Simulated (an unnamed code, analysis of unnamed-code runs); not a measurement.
**V_Ti (0) in a 54-atom cell of K2TiF6 (P-3m1)**

Aim: the structure, spin and electronic states of V_Ti in K2TiF6 (P-3m1) with charge 0. The model is a cell of 54 host atoms with 1 Ti taken out.

Program: the unnamed code. Level of theory: plane-wave PAW DFT, r2SCAN; relaxation and single points of a defect supercell. Results are calculated unless marked as measured.

### 1. Set-up

The cell holds 53 atoms: 12 K, 5 Ti and 36 F. Its edges and angles: a = 9.876 Å, b = 9.876 Å, c = 9.207 Å, α = 90.0°, β = 90.0°, γ = 120.0°. It derives from K2TiF6 (space group P-3m1). Nearest the centre at fractional (0.333, 0.667, 0.500): F48 at 1.87 Å, F14 at 1.87 Å, F46 at 1.87 Å, F16 at 1.87 Å, F52 at 1.87 Å, F11 at 1.87 Å, K32 at 3.57 Å, K1 at 3.57 Å.

Coordinates:

```xyz
53
Lattice="8.5531 4.9381 0.0000 -8.5531 4.9381 0.0000 0.0000 0.0000 9.2071" Properties=species:S:1:pos:R:3 pbc="T T T"
K    -5.7020    3.2921    3.2239
K     0.0000    3.2921    3.2239
K     5.7020    3.2921    3.2239
K    -2.8510    1.6460    1.3797
K     2.8510    1.6460    1.3797
K     0.0000    6.5842    1.3797
Ti    0.0000    0.0000    0.0000
Ti   -2.8510    4.9381    0.0000
Ti    2.8510    4.9381    0.0000
F     1.3483    0.7784    3.5605
F    -1.5027    5.7166    3.5605
F     4.1993    5.7166    3.5605
F    -1.3483    0.7784    3.5605
F    -4.1993    5.7166    3.5605
F     1.5027    5.7166    3.5605
F    -2.8510    3.3812    3.5605
F     2.8510    3.3812    3.5605
F     0.0000    8.3193    3.5605
F     0.0000    1.5569    1.0431
F    -2.8510    6.4950    1.0431
F     2.8510    6.4950    1.0431
F    -4.1993    4.1597    1.0431
F     1.5027    4.1597    1.0431
F     7.2048    4.1597    1.0431
F    -7.2048    4.1597    1.0431
F    -1.5027    4.1597    1.0431
F     4.1993    4.1597    1.0431
K    -5.7020    3.2921    7.8275
K     0.0000    3.2921    7.8275
K     5.7020    3.2921    7.8275
K    -2.8510    1.6460    5.9832
K     2.8510    1.6460    5.9832
K     0.0000    6.5842    5.9832
Ti    0.0000    0.0000    4.6036
Ti    2.8510    4.9381    4.6036
F     1.3483    0.7784    8.1640
F    -1.5027    5.7166    8.1640
F     4.1993    5.7166    8.1640
F    -1.3483    0.7784    8.1640
F    -4.1993    5.7166    8.1640
F     1.5027    5.7166    8.1640
F    -2.8510    3.3812    8.1640
F     2.8510    3.3812    8.1640
F     0.0000    8.3193    8.1640
F     0.0000    1.5569    5.6467
F    -2.8510    6.4950    5.6467
F     2.8510    6.4950    5.6467
F    -4.1993    4.1597    5.6467
F     1.5027    4.1597    5.6467
F     7.2048    4.1597    5.6467
F    -7.2048    4.1597    5.6467
F    -1.5027    4.1597    5.6467
F     4.1993    4.1597    5.6467
```

Known beforehand: the electronic dielectric constant, (2.35, 2.35, 2.30), and the static one, (9.48, 9.48, 10.72), from a response run on this crystal (DFPT, PBEsol) at that run's own cell.

The cell's shortest repeat is 9.2 Å.

The total moment is held at 2 μB.

### 2. Relaxing the atoms, r2SCAN

Random displacements of about 0.05 Å break the site symmetry at the start, so that the relaxation can reach a distorted minimum if there is one. Forces are taken at the zone centre alone. The moment is locked at 2 μB to get this spin state; other moments, where tried, are runs of their own.

The input, q0_M2.relax_smeared/input.yaml:

```yaml
crystal:
  lattice:
    - [8.55307385, 4.93811949, 0.0]
    - [-8.55307385, 4.93811949, 0.0]
    - [0.0, 0.0, 4.60356308]
  atoms:
    - { symbol: K, position: [0.0, 0.66666667, 0.70030452] }
    - { symbol: K, position: [0.33333333, 0.33333333, 0.70030452] }
    - { symbol: K, position: [0.66666667, 0.0, 0.70030452] }
    - { symbol: K, position: [0.0, 0.33333333, 0.29969548] }
    - { symbol: K, position: [0.33333333, 0.0, 0.29969548] }
    - { symbol: K, position: [0.66666667, 0.66666667, 0.29969548] }
    - { symbol: Ti, position: [0.0, 0.0, 0.0] }
    - { symbol: Ti, position: [0.33333333, 0.66666667, 0.0] }
    - { symbol: Ti, position: [0.66666667, 0.33333333, 0.0] }
    - { symbol: F, position: [0.15764019, 0.0, 0.77341388] }
    - { symbol: F, position: [0.49097353, 0.66666667, 0.77341388] }
    - { symbol: F, position: [0.82430686, 0.33333333, 0.77341388] }
    - { symbol: F, position: [0.0, 0.15764019, 0.77341388] }
    - { symbol: F, position: [0.33333333, 0.82430686, 0.77341388] }
    - { symbol: F, position: [0.66666667, 0.49097353, 0.77341388] }
    - { symbol: F, position: [0.17569314, 0.50902647, 0.77341388] }
    - { symbol: F, position: [0.50902647, 0.17569314, 0.77341388] }
    - { symbol: F, position: [0.84235981, 0.84235981, 0.77341388] }
    - { symbol: F, position: [0.15764019, 0.15764019, 0.22658612] }
    - { symbol: F, position: [0.49097353, 0.82430686, 0.22658612] }
    - { symbol: F, position: [0.82430686, 0.49097353, 0.22658612] }
    - { symbol: F, position: [0.17569314, 0.66666667, 0.22658612] }
    - { symbol: F, position: [0.50902647, 0.33333333, 0.22658612] }
    - { symbol: F, position: [0.84235981, 0.0, 0.22658612] }
    - { symbol: F, position: [0.0, 0.84235981, 0.22658612] }
    - { symbol: F, position: [0.33333333, 0.50902647, 0.22658612] }
    - { symbol: F, position: [0.66666667, 0.17569314, 0.22658612] }
  supercell: [1, 1, 2]
  defects: [{ vacancy: 34 }]
basis:
  ecutwfc: 500
  xc_grid: 2
hamiltonian:
  xc: r2scan
  pseudopotentials: { kind: paw, paw: { folder: soft_1 } }
kpoints:
  mp_grid: { grid: [1, 1, 1] }
magnetization:
  spin_polarized: true
  initial_magnetization: 2
  spin_locking: { lock_magnetization: hard }
scf:
  occupations: { method: fermi_dirac, width: 0.01 }
  max_iter: 100
output:
  forces: true
  charged_corrections: { epsilon: [2.35, 2.35, 2.3], static_epsilon: [9.48, 9.48, 10.72] }
relax:
  f_tol: 0.01
  max_steps: 80
  random_displacement: { amplitude: 0.05, seed: 1942 }
checkpoint:
  write: "../q0_M2.relax_smeared.run"
  compress: false
  write_wavefunctions: true
  write_every: 100000
```

Run with:

```
> dft run input.yaml --threads 4 --pin off --max-ram 11304MiB --backend cpu --events-out ev --progress --plain --runs-dir out
```

Numbers of over 12 decimals in the logs are rounded to 6 here.

The program printed:

```text
[... repeated set-up lines and file paths are left out, and long positions are rounded to six places ...]
Warning: This run holds its total moment fixed (magnetization.spin_locking.lock_magnetization: hard) and mixes its density by anderson or broyden (scf.mixing.algorithm, typed or taken by auto). [...]
Engine: dft, aarch64-unknown-linux-gnu
Pseudopotentials: kind: paw
Pseudopotential: K, paw, valence charge 9, recommended cutoff 500 eV (meta_gga), soft_1/K.paw
Pseudopotential: Ti, paw, valence charge 12, recommended cutoff 500 eV (meta_gga), soft_1/Ti.paw
Pseudopotential: F, paw, valence charge 7, recommended cutoff 500 eV (meta_gga), soft_1/F.paw
Functional definition: r2SCAN
  parameter k0 = 0.174
  parameter k1 = 0.065
  parameter a1 = 4.9479
  exchange = r2scan_x(k0 = k0, k1 = k1, a1 = a1)
  correlation = r2scan_c
Crystal: 53 atoms, lattice volume = 777.746 Å³
Basis set: ecut = 500 eV, 19761 PW (Γ), exchange–correlation on 150×150×144 points (8 copies of the dense FFT grid, shifted against one another)
Bands: 264, of which v1, the nominal top of the filled ones, is band 210 counted from 1 (209 counted from 0)
Symmetry: 1 space group operations
k-points: 1
Non-local potential: K, projectors of the file, l = 0: 3, l = 1: 2, l = 2: 2
Non-local potential: Ti, projectors of the file, l = 0: 3, l = 1: 2, l = 2: 3, l = 3: 1
Non-local potential: F, projectors of the file, l = 0: 2, l = 1: 2, l = 2: 1
PAW form: soft (Blöchl's): semilocal exchange-correlation on the pseudo side does not see the compensation charge
PAW frozen core: K, regenerated for the run's functional (the file was generated under x = pbe(κ = 0.804, μ = 0.219515), c = pbe(β = 0.066725))
PAW frozen core: Ti, regenerated for the run's functional (the file was generated under x = pbe(κ = 0.804, μ = 0.219515), c = pbe(β = 0.066725))
PAW frozen core: F, regenerated for the run's functional (the file was generated under x = pbe(κ = 0.804, μ = 0.219515), c = pbe(β = 0.066725))
PAW one-centre angular grid: K, 302 points (default); XC on 160 Gauss nodes
PAW one-centre angular grid: Ti, 590 points (default); XC on 160 Gauss nodes
PAW one-centre angular grid: F, 302 points (default); XC on 160 Gauss nodes
Initial density: superposition of atomic densities (chi_scale 0.1, normalization cell, long waves kept (reshape's long-wave potential 0.43 eV rms))
Starting moments: Σ|m| = 2 μB on 53 of 53 sites
Initial wavefunctions: pseudopotential atomic-orbital guess
Functional: x = r2scan, c = r2scan; τ floored in thin density (d = 2e-4 eV/Å³)
SCF iter   1: F=—  HF=-60263.642773 eV  |F-HF|=—  |Δ(HF+E_count)|=         —  Δρ=6.31e-2 (↑5.58e-2 ↓6.31e-2)  dr2=1.10e2  dr2_τ=6.30e-1  dr2_m=1.32e0  M=2.000 μB ∫|m|=2.553 μB  β_m=1.00  ethr=3.10e-3  ⟨swp⟩=6.0  Hψ=1998  notcnv=0  defer=48
preconditioner: auto → Resta (q_TF=auto, 2.462 Å⁻¹)  ε∞=4.9  [insulator: Δε(μ)=0.051 eV  Ē_g=11.655 eV  σ=0.010 eV  W_gap=0.85  n_scr=198 (ndim 8)  ℏωp=22.9 eV  f_vac=0.001  D(μ)=18.86/eV (n_scr^D=132)  ε∞_Penn≈4.9]
spin=Collinear: Resta preconditioning applied to the charge; magnetization (m = ρ↑ − ρ↓) channel mixes plain (no charge-response kernel on spin).
SCF iter   2: F=—  HF=-60238.884633 eV  |F-HF|=—  |Δ(HF+E_count)|=    2.48e1  Δρ=2.81e-2 (↑2.58e-2 ↓2.81e-2)  dr2=3.41e1  dr2_τ=3.00e-1  dr2_m=1.71e-1  M=2.000 μB ∫|m|=2.905 μB  β_m=1.00  ethr=3.10e-3  ⟨swp⟩=3.0  Hψ=1029  notcnv=0  defer=86  κ⁻¹=1.0e0(r=1)
SCF iter   3: F=—  HF=-60238.127599 eV  |F-HF|=—  |Δ(HF+E_count)|=   7.57e-1  Δρ=1.61e-2 (↑1.40e-2 ↓1.61e-2)  dr2=9.72e0  dr2_τ=4.21e-2  dr2_m=1.23e-1  M=2.000 μB ∫|m|=3.114 μB  β_m=1.00  ethr=3.10e-3  ⟨swp⟩=3.0  Hψ=1018  notcnv=0  defer=82  κ⁻¹=3.6e-2(r=2)
SCF iter   4: F=—  HF=-60244.109655 eV  |F-HF|=—  |Δ(HF+E_count)|=    5.98e0  Δρ=1.11e-2 (↑1.06e-2 ↓1.11e-2)  dr2=3.96e0  dr2_τ=2.92e-2  dr2_m=9.94e-2  M=2.000 μB ∫|m|=3.289 μB  β_m=1.00  ethr=2.32e-3  ⟨swp⟩=2.0  Hψ=923  notcnv=0  defer=82  κ⁻¹=1.7e-2(r=3)
SCF iter   5: F=—  HF=-60245.676179 eV  |F-HF|=—  |Δ(HF+E_count)|=    1.57e0  Δρ=9.04e-3 (↑9.04e-3 ↓7.90e-3)  dr2=1.26e0  dr2_τ=1.78e-2  dr2_m=1.08e-1  M=2.000 μB ∫|m|=3.674 μB  β_m=1.00  ethr=9.43e-4  ⟨swp⟩=3.5  Hψ=966  notcnv=0  defer=89  κ⁻¹=5.7e-3(r=4)
SCF iter   6: F=—  HF=-60245.817361 eV  |F-HF|=—  |Δ(HF+E_count)|=   1.41e-1  Δρ=6.22e-3 (↑6.22e-3 ↓5.93e-3)  dr2=6.28e-1  dr2_τ=9.36e-3  dr2_m=2.68e-2  M=2.000 μB ∫|m|=3.856 μB  β_m=1.00  ethr=2.99e-4  ⟨swp⟩=2.5  Hψ=887  notcnv=0  defer=89  κ⁻¹=2.6e-3(r=5)
SCF iter   7: F=—  HF=-60246.812225 eV  |F-HF|=—  |Δ(HF+E_count)|=         —  Δρ=1.56e-2 (↑7.56e-3 ↓1.56e-2)  dr2=1.23e0  dr2_τ=1.18e-2  dr2_m=4.26e-1  M=2.000 μB ∫|m|=4.040 μB  β_m=1.00  ethr=1.50e-4  ⟨swp⟩=2.5  Hψ=963  notcnv=0  defer=94  κ⁻¹=2.6e-3(r=5)
SCF iter   8: F=—  HF=-60246.217349 eV  |F-HF|=—  |Δ(HF+E_count)|=   5.95e-1  Δρ=5.37e-3 (↑5.37e-3 ↓5.26e-3)  dr2=4.14e-1  dr2_τ=9.92e-3  dr2_m=3.08e-2  M=2.000 μB ∫|m|=3.994 μB  β_m=1.00  ethr=1.19e-5  ⟨swp⟩=5.0  Hψ=1333  notcnv=0  defer=94  κ⁻¹=2.6e-3(r=5)
SCF iter   9: F=—  HF=-60246.264451 eV  |F-HF|=—  |Δ(HF+E_count)|=   4.71e-2  Δρ=3.71e-3 (↑3.71e-3 ↓3.38e-3)  dr2=1.66e-1  dr2_τ=3.72e-3  dr2_m=1.55e-2  M=2.000 μB ∫|m|=4.014 μB  β_m=1.00  ethr=1.19e-5  ⟨swp⟩=3.0  Hψ=981  notcnv=0  defer=98  κ⁻¹=1.7e-3(r=6)
SCF iter  10: F=—  HF=-60247.107461 eV  |F-HF|=—  |Δ(HF+E_count)|=         —  Δρ=1.84e-2 (↑1.84e-2 ↓1.72e-2)  dr2=2.25e0  dr2_τ=4.86e-2  dr2_m=1.20e0  M=2.000 μB ∫|m|=4.145 μB  β_m=1.00  ethr=1.19e-5  ⟨swp⟩=3.0  Hψ=898  notcnv=0  defer=98  κ⁻¹=1.7e-3(r=6)
SCF iter  11: F=—  HF=-60246.323560 eV  |F-HF|=—  |Δ(HF+E_count)|=   7.84e-1  Δρ=7.25e-3 (↑5.72e-3 ↓7.25e-3)  dr2=5.72e-1  dr2_τ=1.52e-2  dr2_m=2.00e-2  M=2.000 μB ∫|m|=4.137 μB  β_m=1.00  ethr=1.19e-5  ⟨swp⟩=4.0  Hψ=1335  notcnv=0  defer=98  κ⁻¹=1.7e-3(r=6)
SCF iter  12: F=—  HF=-60246.379359 eV  |F-HF|=—  |Δ(HF+E_count)|=   5.58e-2  Δρ=3.05e-3 (↑3.05e-3 ↓3.03e-3)  dr2=1.25e-1  dr2_τ=4.28e-3  dr2_m=8.51e-3  M=2.000 μB ∫|m|=4.100 μB  β_m=1.00  ethr=1.19e-5  ⟨swp⟩=3.0  Hψ=1019  notcnv=0  defer=98  κ⁻¹=8.5e-4(r=7)
SCF iter  13: F=—  HF=-60246.426030 eV  |F-HF|=—  |Δ(HF+E_count)|=   4.67e-2  Δρ=1.45e-3 (↑1.29e-3 ↓1.45e-3)  dr2=2.76e-2  dr2_τ=5.21e-4  dr2_m=2.31e-3  M=2.000 μB ∫|m|=4.109 μB  β_m=1.00  ethr=1.19e-5  ⟨swp⟩=3.0  Hψ=876  notcnv=0  defer=98  κ⁻¹=2.3e-4(r=8)
SCF iter  14: F=—  HF=-60246.435546 eV  |F-HF|=—  |Δ(HF+E_count)|=   9.52e-3  Δρ=1.27e-3 (↑1.14e-3 ↓1.27e-3)  dr2=1.92e-2  dr2_τ=2.45e-4  dr2_m=1.10e-3  M=2.000 μB ∫|m|=4.099 μB  β_m=1.00  ethr=6.57e-6  ⟨swp⟩=2.0  Hψ=945  notcnv=0  defer=98  κ⁻¹=1.9e-4(r=8)
[...]
relax step  10: F+E_penalty+E_count = -60248.30448348 eV  Δ(F+E_penalty+E_count) = -1.244e-3 eV  max|allowed force component| = 2.177e-2 eV/Å  Δτ_max = 0.0265 Å  (11 SCF iters, dr2 threshold 1.58e-7 eV, accepted)
relax step  11: F+E_penalty+E_count = -60248.30504940 eV  Δ(F+E_penalty+E_count) = -5.659e-4 eV  max|allowed force component| = 1.844e-2 eV/Å  Δτ_max = 0.0082 Å  (9 SCF iters, accepted)
relax step  12: F+E_penalty+E_count = -60248.30514199 eV  Δ(F+E_penalty+E_count) = -9.258e-5 eV  max|allowed force component| = 4.961e-3 eV/Å  Δτ_max = 0.0165 Å  (10 SCF iters, dr2 threshold 1.41e-7 eV, accepted)
relax step  13: F+E_penalty+E_count = -60248.30514199 eV  Δ(F+E_penalty+E_count) = -2.394e-9 eV  max|allowed force component| = 4.958e-3 eV/Å  Δτ_max = 0.0000 Å  (2 SCF iters, accepted)
SCF iter   1: F=—  HF=-60248.298921 eV  |F-HF|=—  |Δ(HF+E_count)|=         —  Δρ=3.29e-4 (↑2.40e-4 ↓3.29e-4)  dr2=5.12e-4  dr2_τ=4.46e-3  dr2_m=2.40e-4  M=2.000 μB ∫|m|=4.275 μB  β_m=1.00  ethr=2.12e-6  ⟨swp⟩=4.0  Hψ=1280  notcnv=0  defer=98
SCF iter   2: F=—  HF=-60248.305221 eV  |F-HF|=—  |Δ(HF+E_count)|=   6.30e-3  Δρ=1.40e-4 (↑1.24e-4 ↓1.40e-4)  dr2=1.70e-4  dr2_τ=8.89e-6  dr2_m=3.64e-6  M=2.000 μB ∫|m|=4.275 μB  β_m=1.00  ethr=1.22e-7  ⟨swp⟩=2.0  Hψ=1028  notcnv=0  defer=98  κ⁻¹=1.0e0(r=1)
SCF iter   3: F=—  HF=-60248.305236 eV  |F-HF|=—  |Δ(HF+E_count)|=   1.49e-5  Δρ=8.33e-5 (↑8.30e-5 ↓8.33e-5)  dr2=6.85e-5  dr2_τ=3.74e-6  dr2_m=4.76e-8  M=2.000 μB ∫|m|=4.275 μB  β_m=1.00  ethr=4.05e-8  ⟨swp⟩=2.0  Hψ=725  notcnv=0  defer=98  κ⁻¹=5.9e-3(r=2)
SCF iter   4: F=—  HF=-60248.305253 eV  |F-HF|=—  |Δ(HF+E_count)|=   1.63e-5  Δρ=2.20e-5 (↑2.20e-5 ↓2.04e-5)  dr2=5.26e-6  dr2_τ=2.48e-7  dr2_m=1.78e-7  M=2.000 μB ∫|m|=4.275 μB  β_m=1.00  ethr=1.63e-8  ⟨swp⟩=2.0  Hψ=884  notcnv=0  defer=98  κ⁻¹=4.2e-4(r=3)
SCF iter   5: F=—  HF=-60248.305256 eV  |F-HF|=—  |Δ(HF+E_count)|=   2.86e-6  Δρ=1.04e-5 (↑1.02e-5 ↓1.04e-5)  dr2=1.71e-6  dr2_τ=4.28e-8  dr2_m=6.99e-9  M=2.000 μB ∫|m|=4.275 μB  β_m=1.00  ethr=1.25e-9  ⟨swp⟩=2.0  Hψ=884  notcnv=0  defer=98  κ⁻¹=6.7e-5(r=4)
SCF iter   6: F=—  HF=-60248.305256 eV  |F-HF|=—  |Δ(HF+E_count)|=   5.24e-7  Δρ=3.63e-6 (↑3.63e-6 ↓3.17e-6)  dr2=2.52e-7  dr2_τ=6.20e-9  dr2_m=4.77e-9  M=2.000 μB ∫|m|=4.275 μB  β_m=1.00  ethr=4.08e-10  ⟨swp⟩=2.0  Hψ=884  notcnv=0  defer=98  κ⁻¹=1.1e-5(r=5)
SCF iter   7: F=-60248.305256 eV  HF=-60248.305256 eV  |F-HF|=1.11e-8  |Δ(HF+E_count)|=   8.80e-8  Δρ=2.39e-6 (↑2.39e-6 ↓2.14e-6)  dr2=6.90e-8  dr2_τ=2.64e-9  dr2_m=2.31e-9  M=2.000 μB ∫|m|=4.275 μB  ethr=2.38e-11  ⟨swp⟩=2.0  Hψ=1659  notcnv=0
SCF 14 converged in 7 iterations: F = -60248.305256 eV  dr2 = 6.90e-8
relax step  14: F+E_penalty+E_count = -60248.30525621 eV  Δ(F+E_penalty+E_count) = -1.142e-4 eV  max|allowed force component| = 5.073e-3 eV/Å  Δτ_max = 0.0081 Å  (7 SCF iters, accepted)
NSCF: frozen V_eff on 1 k-points
the band table was solved once a step of the walk had ended and its energy, with any forces and stress, was formed, with the checks that follow a solve (2053 applications of the Hamiltonian). They found nothing against the state; [...]
iter 1 solved again at ethr=1.38e-11 eV; its pass at ethr=3.10e-3 eV (dr2=5.78e-8 eV) is discarded
SCF iter   1: F=—  HF=-60248.305256 eV  |F-HF|=—  |Δ(HF+E_count)|=         —  Δρ=2.10e-6 (↑2.10e-6 ↓2.10e-6)  dr2=5.82e-8  dr2_τ=2.43e-9  dr2_m=6.03e-10  M=2.000 μB ∫|m|=4.275 μB  β_m=1.00  ethr=1.38e-11  ⟨swp⟩=2.0  Hψ=1557  notcnv=0
SCF iter   2: F=-60248.305256 eV  HF=-60248.305256 eV  |F-HF|=1.08e-8  |Δ(HF+E_count)|=   1.44e-8  Δρ=1.62e-6 (↑1.62e-6 ↓1.50e-6)  dr2=3.71e-8  dr2_τ=1.26e-9  dr2_m=4.58e-10  M=2.000 μB ∫|m|=4.275 μB  ethr=1.38e-11  ⟨swp⟩=1.0  Hψ=1315  notcnv=0
SCF 15 converged in 2 iterations: F = -60248.305256 eV  dr2 = 3.71e-8
NSCF: frozen V_eff on 1 k-points
the band table was solved once a step of the walk had ended and its energy, with any forces and stress, was formed, with the checks that follow a solve (1581 applications of the Hamiltonian). They found nothing against the state; [...]
SCF converged after 2 iterations
Stability not checked: this state was not tested for a lower state beside it, because the mixer in use, unlike msr1, does not test its closes by its own steps (another_mixer; see scf.mixing.algorithm and scf.lower_state_search)
Magnetization: 2.0000 μB (211.0000 up, 209.0000 down)
Absolute magnetization: 4.2813 μB (∫|ρ↑−ρ↓|, with the PAW one-centre terms)
Spin contamination: 1.0194 ħ² per cell (⟨S²⟩ above its minimum at these occupations)
Per-site moments (μB) at R_I (Å): [(-0.000327193, 1.115435), (0.00179758, 1.065985), (-0.00151884, 1.102050), [... 50 left out ...]
Free energy (F): -60248.305256 eV
Harris-Foulkes:  -60248.305256 eV  (|F-HF|=1.08e-8)
Internal energy: -60248.305256 eV  (E = F + TS)
E sigma→0 (E₀):  -60248.305256 eV
Fermi energy:    2.387926 (↑ 3.024057, ↓ 2.171732) eV
--- Per-component energies (eV) ---
  E_band       = -4285.671792
  E_kinetic    = 11592.258884
  E_local      = -35935.563923  (includes V_loc(G=0)·N_el)
  E_nonlocal   = 3544.146852
  E_hartree    = 13518.616677
  E_xc         = -4930.611312
  E_vxc        = -7101.167999  (∫ρ·V_xc dr)
  E_paw        = -22152.054262  (= ΣΔE_a)
  E_vpaw       = -3911.339336  (= ΣTr[D̂ρ^β])
  E_aug_tail   = 0.010122  (compensation charges beyond the density's cutoff)
  E_vtau       = 488.751422  (kinetic-family band-sum trace: ∫τ·v_τ [+ j·A + Jᵃ·Aᵃ] dr)
  E_ewald      = -25880.356687
  E_core_change = -4.751606  (= ΣΔE_core)
  E_smearing   = -0.000000  (= −TS)
  E_closure    = -0.000000  (closes the sum)
  Σ components = -60248.305256   (vs F -60248.305256, Δ=0.00e0)
--- Forces (eV/Å), atoms counted from 1 ---
  atom   1  K     -0.00028588     0.00010177     0.00070243
  atom   2  K      0.00049232    -0.00025806    -0.00036488
  atom   3  K      0.00008009    -0.00131598     0.00011682
  [... 7 atoms left out ...]
  atom  11  F     -0.00037385     0.00040876     0.00072548
  [... 2 atoms left out ...]
  atom  14  F     -0.00008679    -0.00100451     0.00233348
  [... 1 atom left out ...]
  atom  16  F      0.00045893    -0.00047923    -0.00082932
  [... 15 atoms left out ...]
  atom  32  K      0.00065846    -0.00068193    -0.00062246
  [... 13 atoms left out ...]
  atom  46  F     -0.00113007     0.00012452    -0.00124315
  [... 1 atom left out ...]
  atom  48  F     -0.00055212     0.00083480    -0.00098597
  [... 3 atoms left out ...]
  atom  52  F      0.00180781     0.00148528     0.00105134
  [... 1 atom left out ...]
  max |Σ_I F_I| component: 1.81e-4 eV/Å
--- Band table (eV) ---
  k-point 0 ↑: bands = ["-56.6824", "-56.6362", "-56.6260", "-56.6162", [... 256 left out ...] "13.2317", "13.3743", "13.4029", "13.4590"]
  k-point 0 ↓: bands = ["-56.6827", "-56.6365", "-56.6260", "-56.6162", [... 256 left out ...] "13.2398", "13.3863", "13.4357", "13.4508"]
--- Relaxed structure (14 steps of the walk, 13 accepted, 0 SCFs on fresh bases) ---
  F+E_penalty+E_count = -60248.30525621 eV   max|allowed force component| = 5.073e-3 eV/Å
  atoms:
    - { symbol: K, position: [0.005077, 0.657354, 0.357459] }
    - { symbol: K, position: [0.332640, 0.338541, 0.355503] }
    - { symbol: K, position: [0.677116, 0.008213, 0.341092] }
    [... 7 atoms left out ...]
    - { symbol: F, position: [0.528741, 0.697199, 0.394782] }
    [... 2 atoms left out ...]
    - { symbol: F, position: [0.320493, 0.812185, 0.453354] }
    [... 1 atom left out ...]
    - { symbol: F, position: [0.171822, 0.472649, 0.414754] }
    [... 15 atoms left out ...]
    - { symbol: K, position: [0.330993, 0.008518, 0.658627] }
    [... 13 atoms left out ...]
    - { symbol: F, position: [0.491663, 0.811598, 0.546275] }
    [... 1 atom left out ...]
    - { symbol: F, position: [0.168770, 0.697964, 0.604797] }
    [... 3 atoms left out ...]
    - { symbol: F, position: [0.299353, 0.472558, 0.584638] }
    [... 1 atom left out ...]
```

Run time: 8.3 min. Hardware: 4 threads of Arm Neoverse V1, shared host; peak memory 2.1 GiB.

(Part 1 of 2 ends here.)

[Logs are printed without paths, hosts, clocks, repeated set-up lines and the standing remarks that a program may print on its own settings, such as how far it seeks lower states.]

[Hosts, paths, dates, database ids (printed as entryN), source tags and the programs' standing remarks are cut or masked in the printed files.]

[A defect's name tells the site on which it was built; relaxed atoms can leave that site.]

[For some hosts the program warned that the k-mesh of the response run may be too coarse for force constants and the static dielectric constant; such warnings are not shown here.]
